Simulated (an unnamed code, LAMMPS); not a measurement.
**Glassy 75SiO2-10Al2O3-5Li2O-5CaO-5Cr2O3 (mol %) (130 atoms): cheaper and dearer calculations compared**

One fixed geometry of glassy 75SiO2-10Al2O3-5Li2O-5CaO-5Cr2O3 (mol %) (130 atoms) is solved on a ladder of settings. A setting counts as converged where the r.m.s. difference of forces stays under 1 % of the r.m.s. force.

Main program and level: unnamed code; Kohn-Sham DFT, PBE, PAW (set soft_2), plane waves.

### Step 1. The starting structure

The cell holds 130 atoms: 30 Si, 8 Al, 4 Li, 2 Ca, 4 Cr and 82 O. Cell: a = 11.797 Å, b = 11.797 Å, c = 11.797 Å, α = 90.0°, β = 90.0°, γ = 90.0°. 130 atoms (30 Si, 8 Al, 4 Li, 2 Ca, 4 Cr, 82 O) placed at random at 2.52 g/cm³, melted at 4000 K for 10 ps at fixed volume with the Morse and Coulomb pair potential with partial charges (Pedone, Malavasi, Menziani, Cormack and Segre, J. Phys. Chem. B 110, 11780 (2006)). Quenched from 4000 K to 300 K at 1000 K/ps and fixed volume, held 10 ps at zero pressure, then minimised at fixed cell.

Before any run, some limits are plain. The quench rate of 1000 K/ps far exceeds what a furnace or splat quench reaches, so expect more defects and frozen-in strain than in a real sample. The starting topology of bonds comes from the classical model, and needn't be the one that DFT or experiment would give. Without a Hubbard term or exact exchange, open shells on Cr are likely too delocalised. Only the Γ point is sampled in the main run, in a cell whose shortest periodic width is 12 Å.

### Step 2. The classical run that made the cell

A classical potential supplies the starting structure, since it reaches far longer times than DFT.

This step: classical MD, Morse and Coulomb pair potential with partial charges (Pedone, Malavasi, Menziani, Cormack and Segre, J. Phys. Chem. B 110, 11780 (2006)) (LAMMPS 22 Jul 2025 - Update 4).

Contents of in.lmp:

```
# melt-quench of Si30Al8Li4Ca2Cr4O82
units metal
atom_style charge
boundary p p p
region box block 0 12.0966 0 12.0966 0 12.0966
create_box 6 box
mass 1 28.0850   # Si
mass 2 26.9815   # Al
mass 3 6.9400   # Li
mass 4 40.0780   # Ca
mass 5 51.9961   # Cr
mass 6 15.9990   # O
create_atoms 1 random 30 802403 NULL overlap 1.5 maxtry 2000
create_atoms 2 random 8 802410 NULL overlap 1.5 maxtry 2000
create_atoms 3 random 4 802417 NULL overlap 1.5 maxtry 2000
create_atoms 4 random 2 802424 NULL overlap 1.5 maxtry 2000
create_atoms 5 random 4 802431 NULL overlap 1.5 maxtry 2000
create_atoms 6 random 82 802438 NULL overlap 1.5 maxtry 2000
pair_style hybrid/overlay pedone 5.5 coul/long 8.0
pair_coeff * * coul/long
pair_coeff 1 6 pedone 0.340554 2.006700 2.100000 1   # Si-O
pair_coeff 2 6 pedone 0.361581 1.900442 2.164818 0.9   # Al-O
pair_coeff 3 6 pedone 0.001114 3.429506 2.681360 1   # Li-O
pair_coeff 4 6 pedone 0.030211 2.241334 2.923245 5   # Ca-O
pair_coeff 5 6 pedone 0.399561 1.785079 2.340810 1   # Cr-O
pair_coeff 6 6 pedone 0.042395 1.379316 3.618701 22   # O-O
set type 1 charge 2.4
set type 2 charge 1.8
set type 3 charge 0.6
set type 4 charge 1.2
set type 5 charge 1.8
set type 6 charge -1.2
kspace_style pppm 1.0e-4
neigh_modify delay 0 every 1 check yes
# [... 22 lines left out ...]
thermo 1666
fix md all npt temp 300 300 0.2 iso 0 0 2
run 5000 post no
unfix md
thermo 100
min_style cg
minimize 0 1e-3 2000 20000
write_dump all custom glass.dump id type xs ys zs modify sort id
```

On the command line:

```bash
$ lmp -in in.lmp -log none -nocite
```

Numbers of over 12 decimals in the logs are rounded to 6 here.

The program printed:

```text
LAMMPS (22 Jul 2025 - Update 4)
Created orthogonal box = (0 0 0) to (12.0966 12.0966 12.0966)
Created 30 atoms
Created 8 atoms
Created 4 atoms
Created 2 atoms
Created 4 atoms
Created 82 atoms
PPPM initialization ...
  G vector (1/distance) = 0.39310738
  grid = 15 15 15
  estimated relative force accuracy = 3.5207147e-05
   Step          Time           Temp          PotEng         Press         Density
         0   0              0             -3.3827624      494844.74      2.5200012
        89   0.178          0             -15.593925     -32043.447      2.5200012
Minimization stats:
  Stopping criterion = energy tolerance
  Energy initial, next-to-last, final =
     -3.38276240197782  -15.5926467722138  -15.5939245610094
  Force two-norm initial, final = 353.63295 2.532006
  Iterations, force evaluations = 89 110
   Step          Time           Temp          PotEng         Press         Density
[... 12 lines left out ...]
[... 1 line left out ...]
   Step          Time           Temp          PotEng         Press         Density
[... 12 lines left out ...]
   Step          Time           Temp          PotEng         Press         Density
[... 3 lines left out ...]
     11662   23.324         314.19265     -15.740561     -12787.62       2.7181364
     12850   25.7           285.78167     -15.744864      2575.0513      2.7169137
   Step          Time           Temp          PotEng         Press         Density
     12850   25.7           285.78167     -15.744837      2612.3191      2.7169137
     12871   25.742         285.78167     -15.784159     -3151.6869      2.7169137
Minimization stats:
  Stopping criterion = linesearch alpha is zero
  Energy initial, next-to-last, final =
     -15.7448367198909  -15.7841594422008  -15.7841594422008
  Force two-norm initial, final = 16.531447 0.49553073
  Iterations, force evaluations = 21 73
```

### Step 3. Plane-wave single point

The first run fixes the reference, at a cutoff of 420 eV.

Contents of input.yaml:

```yaml
crystal:
  lattice:
    - [11.797, 0.0, 0.0]
    - [0.0, 11.797, 0.0]
    - [0.0, 0.0, 11.797]
  atoms:
    - { symbol: Si, position: [0.97953, 0.98957, 0.92823] }
    - { symbol: Si, position: [0.89659, 0.61494, 0.95461] }
    - { symbol: Si, position: [0.93395, 0.15883, 0.11446] }
    - { symbol: Si, position: [0.90287, 0.51698, 0.63444] }
    - { symbol: Si, position: [0.3525, 0.06732, 0.05828] }
    - { symbol: Si, position: [0.17872, 0.34895, 0.86446] }
    - { symbol: Si, position: [0.1398, 0.60338, 0.23381] }
    - { symbol: Si, position: [0.31685, 0.12336, 0.45264] }
    - { symbol: Si, position: [0.89801, 0.12302, 0.61234] }
    - { symbol: Si, position: [0.29684, 0.11894, 0.8088] }
    - { symbol: Si, position: [0.65462, 0.39209, 0.38918] }
    - { symbol: Si, position: [0.54698, 0.79024, 0.36843] }
    - { symbol: Si, position: [0.17381, 0.90212, 0.75869] }
    - { symbol: Si, position: [0.34511, 0.64195, 0.07535] }
    - { symbol: Si, position: [0.537, 0.92375, 0.93626] }
    - { symbol: Si, position: [0.90973, 0.33195, 0.43888] }
    - { symbol: Si, position: [0.16129, 0.52682, 0.67984] }
    - { symbol: Si, position: [0.49939, 0.39295, 0.60022] }
    - { symbol: Si, position: [0.39108, 0.78628, 0.76405] }
    - { symbol: Si, position: [0.72229, 0.01261, 0.21895] }
    - { symbol: Si, position: [0.82733, 0.38046, 0.05372] }
    - { symbol: Si, position: [0.99576, 0.88195, 0.59232] }
    - { symbol: Si, position: [0.78348, 0.7616, 0.65326] }
    - { symbol: Si, position: [0.31725, 0.32052, 0.10061] }
    - { symbol: Si, position: [0.22633, 0.97158, 0.28743] }
    - { symbol: Si, position: [0.55295, 0.1621, 0.34161] }
    - { symbol: Si, position: [0.92114, 0.72216, 0.17563] }
    - { symbol: Si, position: [0.53734, 0.15098, 0.70149] }
    - { symbol: Si, position: [0.12493, 0.36206, 0.28428] }
    - { symbol: Si, position: [0.26301, 0.37034, 0.50405] }
    - { symbol: Al, position: [0.91121, 0.30436, 0.81619] }
    - { symbol: Al, position: [0.43654, 0.54078, 0.84207] }
    [... 92 atom lines left out ...]
    - { symbol: O, position: [0.17756, 0.4198, 0.59298] }
    - { symbol: O, position: [0.24687, 0.01598, 0.73933] }
    - { symbol: O, position: [0.23361, 0.23767, 0.79907] }
    - { symbol: O, position: [0.86006, 0.41929, 0.72302] }
    - { symbol: O, position: [0.46138, 0.62102, 0.14124] }
    - { symbol: O, position: [0.24615, 0.593, 0.15135] }
magnetization:
  spin_polarized: true
kpoints:
  mp_grid: { grid: [1, 1, 1] }
hamiltonian:
  xc: pbe
scf:
  occupations: { method: fermi_dirac, width: 0.025 }
  lower_state_search: "off"
output:
  forces: true
  stress: true
  populations: true
  dos:
    method: { smearing: { sigma: 0.15 } }
    de: 0.1
    projected: { site_lists: { Al: [Al], Ca: [Ca], Cr: [Cr], Li: [Li], O: [O] } }
  eigenvalues: true
  write_density: true
  write_potential: true
  volumetric_format: npy
  elf: true
```

On the command line:

```bash
$ dft run input.yaml --threads 8 --pin off --max-ram 15872MiB --backend cpu --events-out ev --progress --plain --runs-dir out
```

The program printed:

```text
Engine: dft, x86_64-unknown-linux-gnu
Pseudopotentials: kind: paw
Pseudopotential: Si, paw, valence charge 4, recommended cutoff 420 eV (normal), Si.paw
Pseudopotential: Al, paw, valence charge 3, recommended cutoff 420 eV (normal), Al.paw
Pseudopotential: Li, paw, valence charge 3, recommended cutoff 420 eV (normal), Li.paw
Pseudopotential: Ca, paw, valence charge 10, recommended cutoff 420 eV (normal), Ca.paw
Pseudopotential: Cr, paw, valence charge 14, recommended cutoff 420 eV (normal), Cr.paw
Pseudopotential: O, paw, valence charge 6, recommended cutoff 420 eV (normal), O.paw
[... 5 lines on functional and potentials left out ...]
Crystal: 130 atoms, lattice volume = 1641.779 Å³
Basis set: ecut = 420 eV, 31967 PW (Γ), exchange–correlation on 160×160×160 points (8 copies of the dense FFT grid, shifted against one another)
Bands: 498, of which v1, the nominal top of the filled ones, is band 362 counted from 1 (361 counted from 0)
Symmetry: 1 space group operations
Space group: P1 (ITA 1), of the structure as read, at distance tolerance 1.2e-4 Å
Magnetic group: BNS 1.1 (UNI 1), of the structure as read, at distance tolerance 1.2e-4 Å
k-points: 1
[... 13 lines on functional and potentials left out ...]
Initial density: superposition of atomic densities (chi_scale 0.1, normalization cell, long waves 25 % of neutral atoms (reshape's long-wave potential 1.25 eV rms, cloud 2.42 Å wide))
Starting moments: Σ|m| = 12 μB on 4 of 130 sites
Initial wavefunctions: pseudopotential atomic-orbital guess
Functional: x = pbe(κ = 0.804, μ = 0.219515), c = pbe(β = 0.066725)
SCF iter   1: F=—  HF=-88085.099571 eV  |F-HF|=—  |Δ(HF+E_count)|=         —  Δρ=9.53e-2 (↑8.57e-2 ↓9.53e-2)  dr2=1.07e3  dr2_m=6.57e0  M=10.787 μB ∫|m|=11.331 μB  β_m=0.30  ethr=3.10e-3  ⟨swp⟩=8.0  Hψ=4714  notcnv=0  defer=225
preconditioner: auto → Kerker (q_TF=auto, 2.380 Å⁻¹)  [metal: Δε(μ)=0.004 eV  Ē_g=15.580 eV  σ=0.025 eV  W_gap=0.04  n_scr=364 (ndim 8)  ℏωp=23.7 eV  f_vac=0.057  D(μ)=54.88/eV (n_scr^D=436)]
spin=Collinear: Kerker preconditioning applied to the charge; magnetization (m = ρ↑ − ρ↓) channel mixes plain (no charge-response kernel on spin).
SCF iter   2: F=—  HF=-88060.330083 eV  |F-HF|=—  |Δ(HF+E_count)|=    2.48e1  Δρ=8.97e-2 (↑8.97e-2 ↓5.40e-2)  dr2=4.71e2  dr2_m=1.04e1  M=8.592 μB ∫|m|=9.115 μB  β_m=0.30  ethr=3.10e-3  ⟨swp⟩=6.5  Hψ=2641  notcnv=0  defer=240
Mixer restart at iter 2: flushing history
preconditioner: auto → Resta (q_TF=auto, 2.380 Å⁻¹)  ε∞=3.3  [insulator: Δε(μ)=0.223 eV  Ē_g=15.761 eV  σ=0.025 eV  W_gap=0.55  n_scr=364 (ndim 8)  ℏωp=23.7 eV  f_vac=0.053  D(μ)=26.64/eV (n_scr^D=146)  ε∞_Penn≈3.3]
spin=Collinear: Resta preconditioning applied to the charge; magnetization (m = ρ↑ − ρ↓) channel mixes plain (no charge-response kernel on spin).
spin-set hold released at iteration 2 (the charge has settled, or the pull on large starting moments outlasts its swing): the magnetisation degrees of freedom join the quasi-Newton model from the next iteration; the mixer history was flushed
SCF iter   3: F=—  HF=-88063.660929 eV  |F-HF|=—  |Δ(HF+E_count)|=    3.33e0  Δρ=1.00e-1 (↑9.93e-2 ↓1.00e-1)  dr2=1.26e3  dr2_m=1.98e1  M=0.189 μB ∫|m|=1.890 μB  β_m=0.17  ethr=3.10e-3  ⟨swp⟩=3.5  Hψ=2635  notcnv=0  defer=248  recentre
SCF iter   4: F=—  HF=-88025.678043 eV  |F-HF|=—  |Δ(HF+E_count)|=    3.80e1  Δρ=7.77e-2 (↑7.77e-2 ↓4.82e-2)  dr2=4.16e2  dr2_m=7.48e0  M=7.978 μB ∫|m|=8.549 μB  β_m=0.19  ethr=3.10e-3  ⟨swp⟩=4.0  Hψ=1911  notcnv=0  defer=250
SCF iter   5: F=—  HF=-88006.076899 eV  |F-HF|=—  |Δ(HF+E_count)|=    1.96e1  Δρ=5.69e-2 (↑5.69e-2 ↓2.22e-2)  dr2=1.48e2  dr2_m=8.98e0  M=8.847 μB ∫|m|=9.455 μB  β_m=0.17  ethr=3.10e-3  ⟨swp⟩=3.5  Hψ=2300  notcnv=0  defer=251
SCF iter   6: F=—  HF=-87997.875147 eV  |F-HF|=—  |Δ(HF+E_count)|=    8.20e0  Δρ=4.47e-2 (↑4.47e-2 ↓1.84e-2)  dr2=7.35e1  dr2_m=7.85e0  M=9.245 μB ∫|m|=10.195 μB  β_m=0.16  ethr=3.10e-3  ⟨swp⟩=2.5  Hψ=1862  notcnv=0  defer=252
SCF iter   7: F=—  HF=-87996.781607 eV  |F-HF|=—  |Δ(HF+E_count)|=    1.09e0  Δρ=2.34e-2 (↑2.31e-2 ↓2.34e-2)  dr2=2.06e1  dr2_m=4.13e0  M=12.000 μB ∫|m|=12.412 μB  β_m=0.19  ethr=3.10e-3  ⟨swp⟩=3.0  Hψ=2633  notcnv=0  defer=250
SCF iter   8: F=—  HF=-87996.254812 eV  |F-HF|=—  |Δ(HF+E_count)|=   5.27e-1  Δρ=1.90e-2 (↑1.90e-2 ↓1.80e-2)  dr2=8.27e0  dr2_m=3.31e0  M=12.000 μB ∫|m|=12.571 μB  β_m=0.25  ethr=2.85e-3  ⟨swp⟩=3.0  Hψ=1564  notcnv=0  defer=248
SCF iter   9: F=—  HF=-87997.012488 eV  |F-HF|=—  |Δ(HF+E_count)|=   7.58e-1  Δρ=2.52e-2 (↑2.52e-2 ↓1.34e-2)  dr2=1.80e1  dr2_m=3.31e0  M=12.000 μB ∫|m|=12.718 μB  β_m=0.13  ethr=1.14e-3  ⟨swp⟩=3.5  Hψ=2075  notcnv=0  defer=247
[...]
SCF iter  15: F=—  HF=-87997.128554 eV  |F-HF|=—  |Δ(HF+E_count)|=   1.62e-3  Δρ=5.94e-4 (↑5.94e-4 ↓1.88e-4)  dr2=1.40e-2  dr2_m=1.20e-3  M=12.000 μB ∫|m|=12.936 μB  β_m=0.58  ethr=4.31e-6  ⟨swp⟩=2.0  Hψ=1680  notcnv=0  defer=248
SCF iter  16: F=—  HF=-87997.127604 eV  |F-HF|=—  |Δ(HF+E_count)|=   9.50e-4  Δρ=2.01e-4 (↑2.01e-4 ↓9.40e-5)  dr2=1.60e-3  dr2_m=1.26e-4  M=12.000 μB ∫|m|=12.935 μB  β_m=0.58  ethr=1.94e-6  ⟨swp⟩=2.5  Hψ=978  notcnv=0  defer=248
SCF iter  17: F=—  HF=-87997.127523 eV  |F-HF|=—  |Δ(HF+E_count)|=   8.04e-5  Δρ=9.46e-5 (↑9.46e-5 ↓4.38e-5)  dr2=3.64e-4  dr2_m=2.32e-5  M=12.000 μB ∫|m|=12.931 μB  β_m=0.60  ethr=2.21e-7  ⟨swp⟩=2.0  Hψ=1468  notcnv=0  defer=248
SCF iter  18: F=—  HF=-87997.127588 eV  |F-HF|=—  |Δ(HF+E_count)|=   6.52e-5  Δρ=6.21e-5 (↑6.21e-5 ↓3.47e-5)  dr2=1.45e-4  dr2_m=7.57e-6  M=12.000 μB ∫|m|=12.932 μB  β_m=0.52  ethr=5.03e-8  ⟨swp⟩=2.0  Hψ=1471  notcnv=0  defer=248
SCF iter  19: F=—  HF=-87997.127585 eV  |F-HF|=—  |Δ(HF+E_count)|=   3.58e-6  Δρ=2.44e-5 (↑2.44e-5 ↓1.24e-5)  dr2=2.29e-5  dr2_m=1.63e-6  M=12.000 μB ∫|m|=12.931 μB  β_m=0.52  ethr=2.01e-8  ⟨swp⟩=2.0  Hψ=1473  notcnv=0  defer=248
SCF iter  20: F=—  HF=-87997.128807 eV  |F-HF|=—  |Δ(HF+E_count)|=   1.22e-3  Δρ=2.18e-5 (↑2.18e-5 ↓6.81e-6)  dr2=1.34e-5  dr2_m=1.72e-6  M=12.000 μB ∫|m|=12.931 μB  β_m=0.54  ethr=3.17e-9  ⟨swp⟩=2.5  Hψ=1599  notcnv=0  defer=248
SCF iter  21: F=—  HF=-87997.128808 eV  |F-HF|=—  |Δ(HF+E_count)|=   2.43e-7  Δρ=8.30e-6 (↑8.30e-6 ↓5.35e-6)  dr2=2.56e-6  dr2_m=1.28e-7  M=12.000 μB ∫|m|=12.931 μB  β_m=0.52  ethr=1.85e-9  ⟨swp⟩=2.0  Hψ=1441  notcnv=0  defer=248
SCF iter  22: F=—  HF=-87997.128808 eV  |F-HF|=—  |Δ(HF+E_count)|=   1.45e-7  Δρ=4.65e-6 (↑4.65e-6 ↓1.94e-6)  dr2=6.13e-7  dr2_m=6.60e-8  M=12.000 μB ∫|m|=12.931 μB  β_m=0.50  ethr=3.54e-10  ⟨swp⟩=2.0  Hψ=1456  notcnv=0  defer=248
SCF iter  23: F=—  HF=-87997.128808 eV  |F-HF|=—  |Δ(HF+E_count)|=   1.05e-7  Δρ=3.07e-6 (↑3.07e-6 ↓1.37e-6)  dr2=3.28e-7  dr2_m=2.04e-8  M=12.000 μB ∫|m|=12.931 μB  β_m=0.41  ethr=8.47e-11  ⟨swp⟩=2.0  Hψ=1473  notcnv=0  defer=248
SCF iter  24: F=-87997.128808 eV  HF=-87997.128808 eV  |F-HF|=7.42e-10  |Δ(HF+E_count)|=   1.89e-8  Δρ=1.12e-6 (↑1.12e-6 ↓6.39e-7)  dr2=2.69e-8  dr2_m=4.38e-9  M=12.000 μB ∫|m|=12.931 μB  ethr=1.38e-11  ⟨swp⟩=20.0  Hψ=8644  notcnv=0
SCF 1 converged in 24 iterations: F = -87997.128808 eV  dr2 = 2.69e-8
  greatest PAW one-centre occupation: 1.000 electrons in one spin orbital (limit 2), on the Cr atom at site 46 (counted from 0), in its partial waves of l = 0
SCF converged after 24 iterations
Magnetization: 12.0000 μB (368.0000 up, 356.0000 down)
Absolute magnetization: 12.9681 μB (∫|ρ↑−ρ↓|, with the PAW one-centre terms)
Spin contamination: 0.1366 ħ² per cell (⟨S²⟩ above its minimum at these occupations)
Per-site moments (μB) at R_I (Å): [(0.00073898, 0.651092), (0.00108738, 0.631335), (3.854368844938428e-5, 0.648028), (7.47585515737834e-5, 0.663777), (6.295174805016835e-5, 0.642409), [...]
Free energy (F): -87997.128808 eV
Harris-Foulkes:  -87997.128808 eV  (|F-HF|=7.42e-10)
Internal energy: -87997.124587 eV  (E = F + TS)
E sigma→0 (E₀):  -87997.126697 eV
Entropy (-TS):   -0.004221 eV (-0.032 meV/atom)
Fermi energy:    5.046010 eV
--- Per-component energies (eV) ---
  E_band       = -4337.563302
  E_kinetic    = 18223.039751
  E_local      = -55946.948913  (includes V_loc(G=0)·N_el)
  E_nonlocal   = 5076.182648
  E_hartree    = 21567.222978
  E_xc         = -8971.731863
  E_vxc        = -10559.440196  (∫ρ·V_xc dr)
  E_paw        = -38753.506960  (= ΣΔE_a)
  E_vpaw       = -4265.052186  (= ΣTr[D̂ρ^β])
  E_aug_tail   = 0.211596  (compensation charges beyond the density's cutoff)
  E_ewald      = -29191.593825
  E_smearing   = -0.004221  (= −TS)
  E_closure    = 0.000000  (closes the sum)
  Σ components = -87997.128808   (vs F -87997.128808, Δ=0.00e0)
--- Forces (eV/Å), atoms counted from 1 ---
  atom   1  Si     0.28553676     1.41540484     2.21640880
  atom   2  Si     0.37263407    -0.61146992     1.17232899
  atom   3  Si    -0.54153206    -2.53853614    -0.89884789
  atom   4  Si    -0.00834534    -0.58548871    -0.02062496
  atom   5  Si    -0.10773563     0.13213524    -1.13952334
  atom   6  Si     0.04583464    -1.42345384     0.06995405
  atom   7  Si     0.30063908     0.00598897     0.53755944
  atom   8  Si     2.23586234     0.15720090    -1.44783039
  atom   9  Si    -0.52936874    -0.49309599     0.27166813
  atom  10  Si     0.62486521     0.57261280     1.65214695
  atom  11  Si     0.40408403    -1.20373603     1.67692468
  atom  12  Si     0.84542134     0.42224469    -0.98695920
  atom  13  Si    -0.31385515     1.48684623     0.81007656
  atom  14  Si     0.48658712     1.13181627     0.50817175
[...]
atom 129  O      1.94798386    -1.32078600     0.82582931
  atom 130  O     -0.45102336    -0.98298979    -0.29770608
  max |Σ_I F_I| component: 4.35e-5 eV/Å
--- Stress (GPa, compression-positive) ---
        7.985568       1.518922       2.219176
        1.518926       6.148295      -0.569426
        2.219185      -0.569423       5.561104
  P = ⅓ Tr σ = 6.5650 GPa (65.650 kbar)
--- Band table (eV) ---
  k-point 0 ↑: bands = ["-68.5422", "-68.4760", "-68.3821", "-68.1410", [... 482 levels ...], "14.2998", "14.3249", "14.3540", "14.3865", "14.4225", "14.4526", "14.4763", "14.5047", "14.5327", "14.6122", "14.6667", "14.6859"]
  k-point 0 ↓: bands = ["-65.5554", "-65.4635", "-65.3963", "-65.1451", [... 482 levels ...], "14.3423", "14.3724", "14.3918", "14.4379", "14.4606", "14.4935", "14.5261", "14.5606", "14.6059", "14.6846", "14.6957", "14.7256"]
--- Löwdin populations: 130 sites ---
  site symbol       q [e]    m [muB]
     0     Si      2.2606     0.0074
     1     Si      2.3175     0.0050
     2     Si      2.2356     0.0002
[...]
129      O      6.8063     0.0010
  spilling = 0.011770 (of n_electrons = 724.000000)
```

The job ended after 34 s (8 threads of Intel Xeon Platinum 8559C (Emerald Rapids), shared host; peak memory 4.4 GiB; 4.3 min of CPU time).

In the SCF lines HF is the Harris–Foulkes energy and dr2 the Hartree energy of the density residual, in eV; the loop may stop once dr2 is under the threshold and the program's other checks hold. Hψ counts applications of the Hamiltonian.

Read from the output:

* free energy: -87997.1288 eV
* free energy per atom: -676.9010 eV/atom
* SCF cycles: 24
* pressure: 6.565 GPa
* r.m.s. force component: 0.9249 eV/Å
* longest force: 3.336 eV/Å
* Fermi energy: 5.046 eV
* gap (highest filled to lowest empty level): 0.2087 eV
* total moment: 12 μB
* absolute moment: 12.97 μB
* spilling of the projection: 0.01177

The r.m.s. force component of 0.92 eV/Å and the pressure of 6.6 GPa set the scale for the differences below.

(Continued in part 2 of 4.)

[Logs are printed without paths, hosts, clocks, repeated set-up lines and the standing remarks that a program may print on its own settings, such as how far it seeks lower states.]

[Hosts, paths, dates, database ids (printed as entryN), source tags and the programs' standing remarks are cut or masked in the printed files.]
